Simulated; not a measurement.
# SiC (F-43m):V_Si, thermodynamic levels from a 64-atom cell

Aim: at which Fermi levels does V_Si in SiC (F-43m) change its charge? The model is a cell of 64 host atoms with 1 Si taken out.

Calculated with an electronic-structure code; place-levels on r2SCAN runs: charge-transition levels and formation energies with image-charge correction and potential alignment at the atomic sites; PAW set soft_1.

Experimental background.

For SiC, cubic 3C zincblende (literature value), “Insight into the structural, elastic and electronic properties of a new orthorhombic 6O-SiC polytype” (2020, pmc:7200658) quotes earlier work: band gap (indirect gap) 2.4 eV [literature value; measurement temperature and method not stated].

This is a report of a sequence of runs, with most program output left out.

## Step 1: Starting point

The cell holds 63 atoms: 31 Si and 32 C. Its edges and angles: a = 8.713 Å, b = 8.713 Å, c = 8.713 Å, α = 90.0°, β = 90.0°, γ = 90.0°. It derives from SiC (space group F-43m). Nearest the centre at fractional (0.500, 0.500, 0.500): C31 at 1.89 Å, C46 at 1.89 Å, C53 at 1.89 Å, C8 at 1.89 Å, Si27 at 3.08 Å, Si28 at 3.08 Å, Si19 at 3.08 Å, Si12 at 3.08 Å.

Structure file:

```xyz
63
Lattice="8.7132 0.0000 0.0000 0.0000 0.0000 -8.7132 0.0000 8.7132 0.0000" Properties=species:S:1:pos:R:3 pbc="T T T"
Si    0.0000    0.0000    0.0000
Si    0.0000    2.1783   -2.1783
Si    2.1783    2.1783    0.0000
Si    2.1783    0.0000   -2.1783
C     1.0891    3.2674   -1.0891
C     1.0891    1.0891   -3.2674
C     3.2674    1.0891   -1.0891
C     3.2674    3.2674   -3.2674
Si    0.0000    4.3566    0.0000
Si    0.0000    6.5349   -2.1783
Si    2.1783    6.5349    0.0000
Si    2.1783    4.3566   -2.1783
C     1.0891    7.6240   -1.0891
C     1.0891    5.4457   -3.2674
C     3.2674    5.4457   -1.0891
C     3.2674    7.6240   -3.2674
Si    0.0000    0.0000   -4.3566
Si    0.0000    2.1783   -6.5349
Si    2.1783    2.1783   -4.3566
Si    2.1783    0.0000   -6.5349
C     1.0891    3.2674   -5.4457
C     1.0891    1.0891   -7.6240
C     3.2674    1.0891   -5.4457
C     3.2674    3.2674   -7.6240
Si    0.0000    4.3566   -4.3566
Si    0.0000    6.5349   -6.5349
Si    2.1783    6.5349   -4.3566
Si    2.1783    4.3566   -6.5349
C     1.0891    7.6240   -5.4457
C     1.0891    5.4457   -7.6240
C     3.2674    5.4457   -5.4457
C     3.2674    7.6240   -7.6240
Si    4.3566    0.0000    0.0000
Si    4.3566    2.1783   -2.1783
Si    6.5349    2.1783    0.0000
Si    6.5349    0.0000   -2.1783
C     5.4457    3.2674   -1.0891
C     5.4457    1.0891   -3.2674
C     7.6240    1.0891   -1.0891
C     7.6240    3.2674   -3.2674
Si    4.3566    4.3566    0.0000
Si    4.3566    6.5349   -2.1783
Si    6.5349    6.5349    0.0000
Si    6.5349    4.3566   -2.1783
C     5.4457    7.6240   -1.0891
C     5.4457    5.4457   -3.2674
C     7.6240    5.4457   -1.0891
C     7.6240    7.6240   -3.2674
Si    4.3566    0.0000   -4.3566
Si    4.3566    2.1783   -6.5349
Si    6.5349    2.1783   -4.3566
Si    6.5349    0.0000   -6.5349
C     5.4457    3.2674   -5.4457
C     5.4457    1.0891   -7.6240
C     7.6240    1.0891   -5.4457
C     7.6240    3.2674   -7.6240
Si    4.3566    6.5349   -6.5349
Si    6.5349    6.5349   -4.3566
Si    6.5349    4.3566   -6.5349
C     5.4457    7.6240   -5.4457
C     5.4457    5.4457   -7.6240
C     7.6240    5.4457   -5.4457
C     7.6240    7.6240   -7.6240
```

The host's dielectric constants go in as inputs: 7.06 for the electrons alone, 10.43 with the ions, computed on the host (DFPT, PBEsol, on the r2SCAN cell), and a cell off the functional's own equilibrium shifts the ionic part.

The cell's shortest repeat is 8.7 Å.

## Step 2: What was run first

A transition level is the Fermi level at which two charge states cost the same, so each charge needs its own total energy, at its own relaxed structure.

Random displacements of about 0.05 Å break the site symmetry at the start, so that the relaxation can reach a distorted minimum if there is one. Forces are taken at one point at (¼, ¼, ¼). The cell holds 2 electrons more than the neutral one, with a uniform background that keeps it neutral on the whole.

The sampling was tested on the host first: at the k-points planned (1x1x1 shifted 0.25 0.25 0.25) its energy lies 0.000 eV an atom from the dense-mesh value, under the bound of 0.02 eV set for this test; that bounds the host's error, not the defect's.

One state's input; the others differ in charge, spin, start and seed, and in occupations where the table says so.

The input, qm2.relax/input.yaml:

```yaml
crystal:
  lattice:
    - [4.35659249, 0.0, 0.0]
    - [0.0, 0.0, -4.35659249]
    - [0.0, 4.35659249, 0.0]
  atoms:
    - { symbol: Si, position: [0.0, 0.0, 0.0] }
    - { symbol: Si, position: [0.0, 0.5, 0.5] }
    - { symbol: Si, position: [0.5, 0.0, 0.5] }
    - { symbol: Si, position: [0.5, 0.5, 0.0] }
    - { symbol: C, position: [0.25, 0.25, 0.75] }
    - { symbol: C, position: [0.25, 0.75, 0.25] }
    - { symbol: C, position: [0.75, 0.25, 0.25] }
    - { symbol: C, position: [0.75, 0.75, 0.75] }
  supercell: [2, 2, 2]
  defects: [{ vacancy: 56 }]
total_charge: -2
basis:
  ecutwfc: 500
  xc_grid: 2
hamiltonian:
  xc: r2scan
  pseudopotentials: { kind: paw, paw: { folder: soft_1 } }
kpoints:
  mp_grid: { grid: [1, 1, 1], shift: [0.25, 0.25, 0.25] }
scf:
  occupations: { method: fixed }
  max_iter: 100
output:
  forces: true
  charged_corrections: { epsilon: 7.06, static_epsilon: 10.43 }
relax:
  f_tol: 0.02
  max_steps: 80
  random_displacement: { amplitude: 0.05, seed: 4993 }
checkpoint:
  write: "../qm2.relax.run"
  compress: false
  write_wavefunctions: true
  write_every: 100000
```

Started as:

```console
$ dft run input.yaml --threads 8 --pin off --max-ram 15073MiB --backend cpu --events-out ev --progress --plain --runs-dir out
```

Defect states can disperse in a cell of this size, so the energy is taken again at a 2×2×2 shifted mesh, on the relaxed structure.

The run of this state that the levels use, under r2SCAN:

The input, qm2.point/input.yaml:

```yaml
crystal:
  checkpoint: "../qm2.relax.run"
  host: checkpoint
total_charge: -2
basis:
  ecutwfc: 500
  xc_grid: 2
hamiltonian:
  xc: r2scan
  pseudopotentials: { kind: paw, paw: { folder: soft_1 } }
kpoints:
  mp_grid: { grid: [2, 2, 2], shift: [0.5, 0.5, 0.5] }
scf:
  occupations: { method: fermi_dirac, width: 0.01 }
  max_iter: 100
output:
  forces: true
  eigenvalues: true
  charged_corrections:
    epsilon: 7.06
    static_epsilon: 10.43
    defect_position: [0.5, 0.5, 0.5]
  eigenstates: { localisation: true }
  populations: true
  band_densities: [{ bands: [v1, v1] }, { bands: [c1, c1] }]
  write_density: true
  write_potential: true
  volumetric_format: npy
  elf: true
checkpoint:
  read: "../qm2.relax.run"
  write: "../qm2.point.run"
  compress: false
  write_wavefunctions: false
  write_every: 100000
```

Relaxations under r2SCAN at one point at (¼, ¼, ¼); times on 8 threads of Arm Neoverse N1, shared host:

```
charge  moment (μB)  occupations    outcome  steps  largest displacement against the far atoms (Å)     time
    −2            0        fixed  converged      8                                            0.18  4.2 min
    −1            1        fixed  converged     12                                            0.22  4.8 min
     0            0        fixed  converged      6                                            0.22     94 s
    +1            1        fixed  converged      6                                            0.23  2.9 min
    +2            0        fixed  converged      6                                            0.31     69 s
    −1            3        fixed  converged      5                                            0.19  1.8 min
    +1            3        fixed  converged     11                                            0.21  3.5 min
    −2            2        fixed  converged      7                                            0.16  2.3 min
     0            2        fixed  converged      7                                            0.21  2.2 min
    +2            2        fixed  converged      8                                            0.23  2.7 min
```

Single points under r2SCAN at a 2×2×2 shifted mesh; times on 8 threads of Arm Neoverse N1, shared host:

```
charge  moment (μB)  occupations    outcome     time
    −2            0  fermi-dirac  converged     71 s
    −1            1  fermi-dirac  converged  2.2 min
     0            0  fermi-dirac  converged     54 s
    +1            1  fermi-dirac  converged  2.7 min
    +2            0  fermi-dirac  converged     56 s
    −1            3  fermi-dirac  converged    2 min
    +1            3  fermi-dirac  converged  2.1 min
    −2            2  fermi-dirac  converged     67 s
     0            2  fermi-dirac  converged     88 s
    +2            2  fermi-dirac  converged  2.2 min
```

Distances (Å) from the ideal centre to the nearest atoms after relaxation with r2SCAN:

```
charge  moment (μB)      1.      2.      3.      4.       5.       6.
    −2            0  C 2.02  C 2.05  C 2.05  C 2.07  Si 3.03  Si 3.04
    −2            2  C 2.02  C 2.05  C 2.05  C 2.05  Si 3.03  Si 3.03
    −1            1  C 2.02  C 2.03  C 2.06  C 2.10  Si 3.05  Si 3.06
    −1            3  C 2.04  C 2.04  C 2.04  C 2.07  Si 3.06  Si 3.06
     0            0  C 2.03  C 2.05  C 2.10  C 2.10  Si 3.05  Si 3.06
     0            2  C 2.07  C 2.08  C 2.08  C 2.10  Si 3.07  Si 3.07
    +1            1  C 2.07  C 2.09  C 2.12  C 2.12  Si 3.08  Si 3.08
    +1            3  C 2.07  C 2.08  C 2.09  C 2.10  Si 3.08  Si 3.08
    +2            0  C 2.10  C 2.10  C 2.10  C 2.19  Si 3.09  Si 3.09
    +2            2  C 2.07  C 2.09  C 2.12  C 2.12  Si 3.08  Si 3.08
```

## Step 3: Levels against the band edges, r2SCAN

A charged cell interacts with its images and the background, and its potential has another zero than the host's. place-levels removes the first by a point-charge model, screened by the static dielectric constant since the ions have relaxed around the charge, and the second by comparing potentials at atoms far from the defect.

The host is a run of the defect-free crystal in the same cutoffs, grids and k-points, so that basis and sampling errors cancel in part in the differences. The host is run in a cell of 8 atoms on a matching mesh. Its band edges are searched through the zone by a band path, so the gap is smaller than, or equal to, that on the mesh. Chemical potentials are energies per atom of Si (diamond), run with the same functional and cutoff.

The input, levels.point.yaml:

```yaml
host:
  run: host.point.run
states: [qm2.point.run, qm1_M1.point.run, q0.point.run, qp1_M1.point.run, qp2.point.run, qm1_M3.point.run, qp1_M3.point.run, qm2_M2.point.run, q0_M2.point.run, qp2_M2.point.run]
geometry_from:
  qm2.point.run: qm2.relax.run
  qm1_M1.point.run: qm1_M1.relax.run
  q0.point.run: q0.relax.run
  qp1_M1.point.run: qp1_M1.relax.run
  qp2.point.run: qp2.relax.run
  qm1_M3.point.run: qm1_M3.relax.run
  qp1_M3.point.run: qp1_M3.relax.run
  qm2_M2.point.run: qm2_M2.relax.run
  q0_M2.point.run: q0_M2.relax.run
  qp2_M2.point.run: qp2_M2.relax.run
  host.point.run: host.relax.run
chemical_potentials:
  Si:
    energy: -639.06578
    dataset: <sha256 of the dataset>
epsilon: 7.06
static_epsilon: 10.43
vertical:
  - { from: qm2.point.run, to: qm2.point_neutral.run }
  - { from: qm1_M1.point.run, to: qm1_M1.point_neutral.run }
  - { from: qp1_M1.point.run, to: qp1_M1.point_neutral.run }
  - { from: qp2.point.run, to: qp2.point_neutral.run }
  - { from: qm1_M3.point.run, to: qm1_M3.point_neutral.run }
  - { from: qp1_M3.point.run, to: qp1_M3.point_neutral.run }
  - { from: qm2_M2.point.run, to: qm2_M2.point_neutral.run }
  - { from: qp2_M2.point.run, to: qp2_M2.point_neutral.run }
```

Started as:

```console
$ dft place-levels levels.point.yaml -- --threads 8 --pin off --max-ram 15073MiB
```

Run time: 1.9 s. Hardware: 8 threads of Arm Neoverse N1, shared host.

Levels between the charges placed, in eV above the valence top:

```
        gap (eV)  (+2/+1)  (+1/0)  (0/−1)  (−1/−2)
r2SCAN      1.69    -0.35   -0.02    0.90     1.88
```

Corrections by state:

```
charge  moment (μB)  image terms and alignment (eV)  band filling (eV)  ε used  over the lowest of its charge, as the program ranks them, band filling apart (eV)
    +2          0.0                          -0.105             -0.234   10.43                                                                              0.000
    +1          1.0                          -0.205                  -   10.43                                                                              0.000
     0          2.0                           0.000                  -       -                                                                              0.000
    −1          3.0                           0.545                  -   10.43                                                                              0.000
    −2          2.0                           1.486             -0.212   10.43                                                                              0.000
    +2          2.0                          -0.183                  -   10.43                                                                              0.080
    +1          3.0                          -0.236                  -   10.43                                                                              0.347
     0          0.0                           0.000                  -       -                                                                              0.736
    −1          1.0                           0.547                  -   10.43                                                                              0.177
    −2          0.0                           1.509                  -   10.43                                                                              0.498
```

The charged structures listed were also run neutral, and place-levels reads from each pair, by the potential or the spins, how wide the charge is by which they differ; that can be the carrier of either run.

```
charge  rms radius (Å)  spread where it is widest against the cell (Å)  wide from (Å)  reading
    +2             3.5                                            2.01           1.51     wide
    +1             2.9                                            1.68           1.51     wide
    −1             4.5                                            2.62           1.51     wide
    −2             3.3                                            1.88           1.51     wide
```

The neutral runs of these pairs need not share the spin of the lowest neutral state, and very wide values only mean spread over the cell.

From the program's caveats on the states, each cut to its opening words:

- charge +2, −2: it parts from the run at its places by a charge that spreads by about 2 Å along one vector (1.5 Å or more is wide), by its potential at epsilon 7.06, taken for [...]
- charge +2: a band-filling correction moves a carrier to the host's band edge, which changes its energy by -0.234 eV
- charge +2: the host's ions (past the first shell or, of a walk that freed a part, those that it held) aren't shown at rest: they stand up to 0.066 Å off their sites, 0.55 [...]
- charge +1 (1 μB): it parts from the run at its places by a charge that spreads by about 1.7 Å along one vector (1.5 Å or more is wide), by its potential at epsilon 7.06, taken [...]
- charge +1 (1 μB): the host's ions (past the first shell or, of a walk that freed a part, those that it held) aren't shown at rest: they stand up to 0.039 Å off their sites, 0.76 [...]
- charge +1 (1 μB), 0: its displacements don't fall off away from the defect: farther atoms stand 0.011 Å off the host's places
- charge +1 (1 μB), 0 (2 μB), −1 (3 μB), −2 (2 μB), +2 (2 μB), +1 (3 μB), −1 (1 μB): flagged: stability check not made
- charge −1 (3 μB): it parts from the run at its places by a charge that spreads by about 2.6 Å along one vector (1.5 Å or more is wide), by its potential at epsilon 7.06, taken [...]
- charge −2 (2 μB), +2 (2 μB): it parts from the run at its places by a charge that spreads by about 1.9 Å along one vector (1.5 Å or more is wide), by the spins about the atoms, where the [...]
- charge −2 (2 μB): a band-filling correction moves a carrier to the host's band edge, which changes its energy by -0.212 eV
- charge −2 (2 μB): its alignment with the host at atomic sites is doubtful: the mean over the far sites moves by -0.0548 eV from their farther parts to their nearer, more than [...]
- charge −2 (2 μB): the host's ions (past the first shell or, of a walk that freed a part, those that it held) aren't shown at rest: they stand up to 0.065 Å off their sites, 0.77 [...]
- charge +2 (2 μB): the host's ions (past the first shell or, of a walk that freed a part, those that it held) aren't shown at rest: they stand up to 0.044 Å off their sites, 0.41 [...]
- charge +2 (2 μB): its moments are held at its close (magnetization.spin_locking), by a field of 0.208 eV a Bohr magneton, and its energy and levels are of the state that this [...]

Chemical potentials of the elements' reference phases, run alike. Formation energy by charge state (elemental references; gap 1.69 eV):

```
charge  at valence top (eV)  at conduction bottom (eV)  correction included (eV)
    +2                 8.02                      11.40                     -0.34
    +1                 7.67                       9.36                     -0.21
     0                 7.65                       7.65                      0.00
    −1                 8.54                       6.85                      0.54
    −2                10.42                       7.04                      1.27
```

(Fermi level (eV), lowest formation energy (eV)): (0.00, 7.65), (0.15, 7.65), (0.31, 7.65), (0.46, 7.65), (0.62, 7.65), (0.77, 7.65), (0.92, 7.62), (1.08, 7.46), (1.23, 7.31), (1.39, 7.16), (1.54, 7.00), (1.69, 6.85)

## Step 4: The same at the relaxations' own k-points

The relaxations' own energies give the levels at their sampling, for comparison.

The input, levels.relax_mesh.yaml:

```yaml
host:
  run: host.relax.run
states: [qm2.relax.run, qm1_M1.relax.run, q0.relax.run, qp1_M1.relax.run, qp2.relax.run, qm1_M3.relax.run, qp1_M3.relax.run, qm2_M2.relax.run, q0_M2.relax.run, qp2_M2.relax.run]
chemical_potentials:
  Si:
    energy: -639.06578
    dataset: <sha256 of the dataset>
```

Started as:

```console
$ dft place-levels levels.relax_mesh.yaml -- --threads 8 --pin off --max-ram 15073MiB
```

Wall time 0.5 s (8 threads).

Levels between neighbouring charges, in eV above the valence top:

```
                        gap (eV)  (+2/+1)  (+1/0)  (0/−1)  (−1/−2)
one point at (¼, ¼, ¼)      1.68    -0.05    0.07    0.95     1.88
  a 2×2×2 shifted mesh      1.69    -0.35   -0.02    0.90     1.88
```

Going from one point at (¼, ¼, ¼) to a 2×2×2 shifted mesh moves the levels that carry no band-filling term by up to 0.09 eV and formation energies against the elements by up to 0.47 eV; band-filling terms, which differ between samplings, are in these energies.

## Step 5: Summary of results

```yaml
gap_of_the_host: 1.69 eV (r2SCAN)
level_plus_2_plus_1: 0.35 eV below the valence top (-0.58 eV above the valence top without the band-filling term)
level_plus_1_over_0: 0.02 eV below the valence top
level_0_minus_1: 0.90 eV above the valence top
level_minus_1_minus_2: 1.88 eV above the valence top, past the conduction bottom (2.09 eV above the valence top without the band-filling term)
lowest_of_the_charges_placed_just_above_the_valence_top_0p02_ev: 0
lowest_of_the_charges_placed_just_below_the_conduction_bottom_0p02_ev: −1
lowest_formation_energy_at_mid_gap_of_the_charges_run_elemental_references: 7.65 eV
```

What this shows: Of the charges placed (−2, −1, 0, +1 and +2), the lowest changes at 0.90 eV (0/−1) above the valence top, in a gap of 1.69 eV. (+1/0) lies 0.02 eV from a band edge, less than the doubt on such levels. States placed: +2 at 0 μB and 2 μB; +1 at 1 μB and 3 μB; 0 at 2 μB and 0 μB; −1 at 3 μB and 1 μB; −2 at 2 μB and 0 μB. Other spin states or structures, where not listed, weren't placed. The program finds carriers beyond a band edge of the host and adds a band-filling term at charge −2 (-0.21 eV) and +2 (-0.23 eV); steps to such a charge show no bound level, and a defect level inside a band would be read the same way. Corrections reach 1.5 eV, so the cell is small for these charges and their levels are rough. Going from one point at (¼, ¼, ¼) to a 2×2×2 shifted mesh moves the levels that carry no band-filling term by up to 0.09 eV and formation energies against the elements by up to 0.47 eV; band-filling terms, which differ between samplings, are in these energies. The program doubts the alignment of potentials for at least one state, a sign that the cell is small. Limits: the images are only 8.7 Å apart; r2SCAN makes the gap too small and tends to spread out bound carriers; force components of up to 0.74 eV/Å remain in a run at the final settings.

Comparison with the measured values:

| quantity | measured | r2SCAN |
| --- | --- | --- |
| band gap (least gap of the host) (eV) | 2.4 | 1.69 (-0.71 eV) |

Measured values from pmc:7200658 (2020).

**Verdict.** The band gap is off by -0.71 eV: a clear miss. Local and semilocal functionals usually give gaps below the measured ones. Zero-point and thermal motion shift the measured gap.

[Logs are printed without paths, hosts, clocks, repeated set-up lines and the standing remarks that a program may print on its own settings, such as how far it seeks lower states.]

[Hosts, paths, dates, database ids (printed as entryN), source tags and the programs' standing remarks are cut or masked in the printed files.]

[Where a table of states has a column of steps, it counts the stored structures, which are thinned; the runs took as many ionic steps or more.]

[A defect's name tells the site on which it was built; relaxed atoms can leave that site.]

[For some hosts the program warned that the k-mesh of the response run may be too coarse for force constants and the static dielectric constant; such warnings are not shown here.]
